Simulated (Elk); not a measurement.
# Near-ultraviolet absorption and reflection of a 10 nm CeO₂ film on a transparent substrate

Cerium dioxide absorbs in the near ultraviolet, and anyone who uses it as a thin absorbing film needs to know how much of the light stays in the film and how much is lost at its front face. Ray optics answers with a few lines of arithmetic, but it adds intensities where a film much thinner than the wavelength adds amplitudes. The first attempt below contains an error in the absorption, which a check exposes and which is then corrected.

## Data and law

| quantity | symbol | value | unit | origin |
| --- | --- | --- | --- | --- |
| origin of the cell | $\text{cell}$ | measured (diffraction) | – | structure |
| k-point mesh of the calculation | $\mathbf{k}$ | 11×11×11 | – | setting of the run |
| Lorentzian broadening of the spectrum | $\eta$ | 0.1 | eV | setting of the run |
| least direct gap | $E_g^{dir}$ | 2.097 | eV | computed [1] |
| photon energy | $E$ | 3.375 | eV | chosen condition |
| ε₁ at that energy | $\varepsilon_1$ | 3.825 | – | computed [2] |
| ε₂ at that energy | $\varepsilon_2$ | 5.515 | – | computed [2] |
| film thickness | $d$ | 10 | nm | chosen condition |
| refractive index of the substrate | $n_s$ | 1.76 | – | chosen condition |

[1] Computed: Elk 11.2.3, DFT, PBEsol, all-electron APW+lo, Dirac cores, scalar-relativistic bands, ground state.

[2] Computed: Elk 11.2.3, DFT, PBEsol, all-electron APW+lo, Dirac cores, scalar-relativistic bands, independent-particle optical response without local fields.

Constants: $hc$ = 1239.8 eV nm.

The crystal is the cubic fluorite phase. Starting structures of one or more of the runs came from the Crystallography Open Database. The photon energy lies 1.278 eV above the computed least direct gap.

In a medium with $\varepsilon=\varepsilon_1+i\varepsilon_2$, Maxwell's equations allow a plane wave whose field varies as $e^{2\pi iNz/\lambda}$, with $N=n+i\kappa=\sqrt{\varepsilon}$. Squaring $N$ and separating the parts gives $n^2-\kappa^2=\varepsilon_1$ and $2n\kappa=\varepsilon_2$, hence

$$n=\sqrt{\frac{|\varepsilon|+\varepsilon_1}{2}},\qquad \kappa=\frac{\varepsilon_2}{2n}.$$

Continuity of the fields at a flat face gives Fresnel's reflectivity at normal incidence,

$$R=\left|\frac{N_1-N_2}{N_1+N_2}\right|^2 .$$

The substrate is taken as infinitely thick, so nothing returns from its far side.

## Optical constants

$$\lambda=\frac{hc}{E}=\frac{1239.8\ \text{eV nm}}{3.375\ \text{eV}}=367.3\ \text{nm}$$

$$|\varepsilon|=\sqrt{3.825^2+5.515^2}=6.712$$

$$n=\sqrt{\frac{6.712+3.825}{2}}=2.295,\qquad \kappa=\frac{5.515}{2\times2.295}=1.202$$

## Absorption, first attempt

The wave contains the decaying factor $e^{-2\pi\kappa z/\lambda}$. Reading the absorption coefficient from it, with $1\ \text{nm}^{-1}=10^7\ \text{cm}^{-1}$, gives

$$\alpha=\frac{2\pi\times1.202}{367.3}\times10^7=2.06\times10^5\ \text{cm}^{-1}.$$

With $d=10\ \text{nm}=10\times10^{-7}\ \text{cm}$, one pass would transmit $\tau=e^{-\alpha d}=0.814$.

An energy balance tests this. The power absorbed per volume is $\tfrac12\omega\epsilon_0\varepsilon_2|\mathcal E|^2$, where $\mathcal E$ is the field amplitude, and the energy flux of the wave is $\tfrac12 n\epsilon_0c|\mathcal E|^2$. Their ratio is the absorption coefficient:

$$\alpha=\frac{\omega\varepsilon_2}{nc}=\frac{2\pi\varepsilon_2}{n\lambda}=\frac{4\pi\kappa}{\lambda}.$$

So $\alpha\lambda/\kappa$ must be $4\pi$, whereas the value above gives $2\pi$. The factor used describes the field, while $\alpha$ describes the intensity, which goes as the square of the field and decays at twice the rate.

## Absorption, corrected

$$\alpha=\frac{4\pi\times1.202}{367.3}\times10^7=4.11\times10^5\ \text{cm}^{-1}$$

The absorption depth $1/\alpha$ is about 24 nm, more than twice the film thickness. One pass transmits

$$\tau=\exp\left(-4.11\times10^5\times10\times10^{-7}\right)=0.663 .$$

## Absorbed share by ray optics

The front and back faces reflect

$$R_1=\frac{(2.295-1)^2+1.202^2}{(2.295+1)^2+1.202^2}=\frac{3.122}{12.30}=0.254,$$

$$R_2=\frac{(2.295-1.76)^2+1.202^2}{(2.295+1.76)^2+1.202^2}=\frac{1.731}{17.89}=0.0968 .$$

A single pass absorbs

$$A_1=(1-R_1)(1-\tau)=(1-0.254)(1-0.663)=0.251 .$$

The back face returns a part $R_2\tau$ for a second pass, and after each round trip a fraction $R_1R_2\tau^2$ starts again. Summing the geometric series gives

$$A=\frac{(1-R_1)(1-\tau)(1+R_2\tau)}{1-R_1R_2\tau^2}=\frac{0.2675}{0.9892}=0.270 .$$

## The quarter-wave coating

For a lossless layer a quarter wavelength thick, the two-face amplitude formula of the next section, with $p=-1$, reduces to

$$r=\frac{N-n_c^2}{N+n_c^2}.$$

For a real index $N=n$ this vanishes when

$$n_c=\sqrt{2.295}=1.51,\qquad d_c=\frac{\lambda}{4n_c}=\frac{367.3}{4\times1.51}=60.8\ \text{nm}.$$

Here $\kappa$ isn't small, and the same formula leaves $|r|^2=\kappa^2/(4n^2+\kappa^2)$, roughly 6 %. This coating therefore greatly reduces the front reflection of thick CeO₂ but doesn't cancel it. On the 10 nm film the wave from the back face also counts, and the best coating would have to be matched to the film and substrate together.

## Adding amplitudes

The optical thickness in half wavelengths is

$$\frac{2nd}{\lambda}=\frac{2\times2.295\times10}{367.3}=0.125,$$

so a round trip turns the phase by one eighth of a cycle. Airy's formula sums the amplitudes of all passes:

$$r=\frac{r_1+r_2p}{1+r_1r_2p},\qquad R=|r|^2,\qquad T=\frac{n_s|t_1t_2|^2|p|}{|1+r_1r_2p|^2},$$

with $t_1=1+r_1$ and $t_2=1+r_2$. The last row of the table holds $R$ and $T$, in that order.

amplitudes for the coherent sum: r = (r₁ + r₂p)/(1 + r₁r₂p), with R = ∣r∣², T = n_s∣t₁t₂∣²∣p∣/∣1 + r₁r₂p∣², t₁ = 1 + r₁, t₂ = 1 + r₂ (from n, κ, d and λ above):

| quantity | real part | imaginary part |
| --- | --- | --- |
| r₁ = (1 − N)/(1 + N) | −0.464 | −0.195 |
| r₂ = (N − n_s)/(N + n_s) | 0.202 | 0.237 |
| p = exp(4πiNd/λ) | 0.469 | 0.469 |
| R and T of the film | 0.209 | 0.515 |

The absorbed share is $1-R-T$. From the unrounded entries it is 0.277; the rounded ones differ from this by one unit in the last digit.

| step | symbol | value | unit |
| --- | --- | --- | --- |
| wavelength | $\lambda$ | 367.3 | nm |
| modulus of ε | $∣\varepsilon∣$ | 6.712 | – |
| refractive index | $n$ | 2.295 | – |
| extinction coefficient | $\kappa$ | 1.202 | – |
| absorption coefficient | $\alpha$ | 4.11×10⁵ | 1/cm |
| transmission of one pass | $\tau$ | 0.663 | – |
| reflectivity of the front face | $R_1$ | 0.254 | – |
| reflectivity of the back face | $R_2$ | 0.0968 | – |
| absorbed share, single pass | $A_1$ | 0.251 | – |
| absorbed share, all passes added as intensities | $A$ | 0.270 | – |
| index of the ideal coating | $n_c$ | 1.51 | – |
| its thickness | $d_c$ | 60.8 | nm |
| optical thickness of the film in half wavelengths | $2nd/\lambda$ | 0.125 | – |

| quantity | model | reference value | unit | model less reference |
| --- | --- | --- | --- | --- |
| absorbed share, all passes | 0.270 | 0.277 (a) | – | −0.0070 (−2.5 %) |
| absorbed share, single pass | 0.251 | 0.277 (a) | – | −0.026 (−9.4 %) |
| front-face reflectivity, against the reflectance of the whole film | 0.254 | 0.209 (a) | – | +0.0450 (+22 %) |

(a) Exact coherent solution for the same film (Airy's formula with the complex index).

## What interference changes

The reference is the exact solution for the same film with the same optical constants, so the comparison tests only the adding of intensities. The absorbed share barely changes, by 0.007, but this agreement hides larger errors. In the ray picture every further pass can only add to the reflection, so the whole film would reflect at least 0.254. That is at least 0.045 too much. Since the three shares add to one, the ray transmission must be too low by at least 0.038. The two errors largely cancel in the absorption, and such a close result isn't assured at other thicknesses. Only in a film many absorption depths thick, where hardly any light returns from the back face, must the two sums agree.

The table shows why the reflection drops. The product $r_2p$ is about $-0.02+0.21i$, which removes nearly all of the imaginary part of $r_1$ and leaves its real part almost untouched. The denominator, whose squared modulus is about 1.1, lowers the reflection further. A smooth film this thin needs the amplitude sum even under broadband light.

## The limiting input

The accuracy is limited by $\varepsilon_2$ at the chosen energy. From $N^2=\varepsilon$ it follows that $d\kappa/d\varepsilon_2=n/(2|\varepsilon|)$, and so, at fixed $\varepsilon_1$ and $\lambda$,

$$\frac{d\alpha}{\alpha}=\frac{n^2}{|\varepsilon|}\,\frac{d\varepsilon_2}{\varepsilon_2}\approx0.8\,\frac{d\varepsilon_2}{\varepsilon_2}.$$

The single-pass share $A_1$ responds more weakly. The factor $1-\tau$ changes by $\alpha d\,\tau/(1-\tau)\approx0.8$ times the relative change of $\alpha$, and a larger $\varepsilon_2$ also raises the front reflection. Differentiating $1-R_1=4n/[(n+1)^2+\kappa^2]$ gives an exponent of about $-0.2$, so $A_1$ grows roughly as $\varepsilon_2^{0.4}$.

These power laws hold for small changes, and the doubt here isn't small. The lowest strong absorption of CeO₂ takes electrons from oxygen 2p states into a narrow band of empty cerium 4f states. Semilocal functionals commonly place the gaps of such oxides too low by roughly 1 eV or more, which is comparable with the 1.278 eV between the computed edge and the photon. In the real crystal the photon may therefore lie close to the edge or below it, where $\varepsilon_2$ and the absorbed share could be close to zero. The absorbed share of 0.277 belongs to the computed optical constants; for a real film, $\varepsilon_1$ and $\varepsilon_2$ measured at this wavelength should replace them.

Wall times in the study that this comes from, which may hold more runs than are used here (Elk, PBEsol, LAPW, CeO2, 3 atoms), all on 4 threads of Arm Neoverse V1, shared host:

| run | k-mesh | runs | wall time |
| --- | --- | --- | --- |
| SCF | 8×8×8 | 4 | 11 to 20 s each |
| SCF | 11×11×11 | 2 | 15 to 16 s each |
| independent-particle spectrum | 11×11×11 | 1 | 2.9 s |

Each time is that of one step. Some steps read the files of earlier runs, which need not all be listed here.
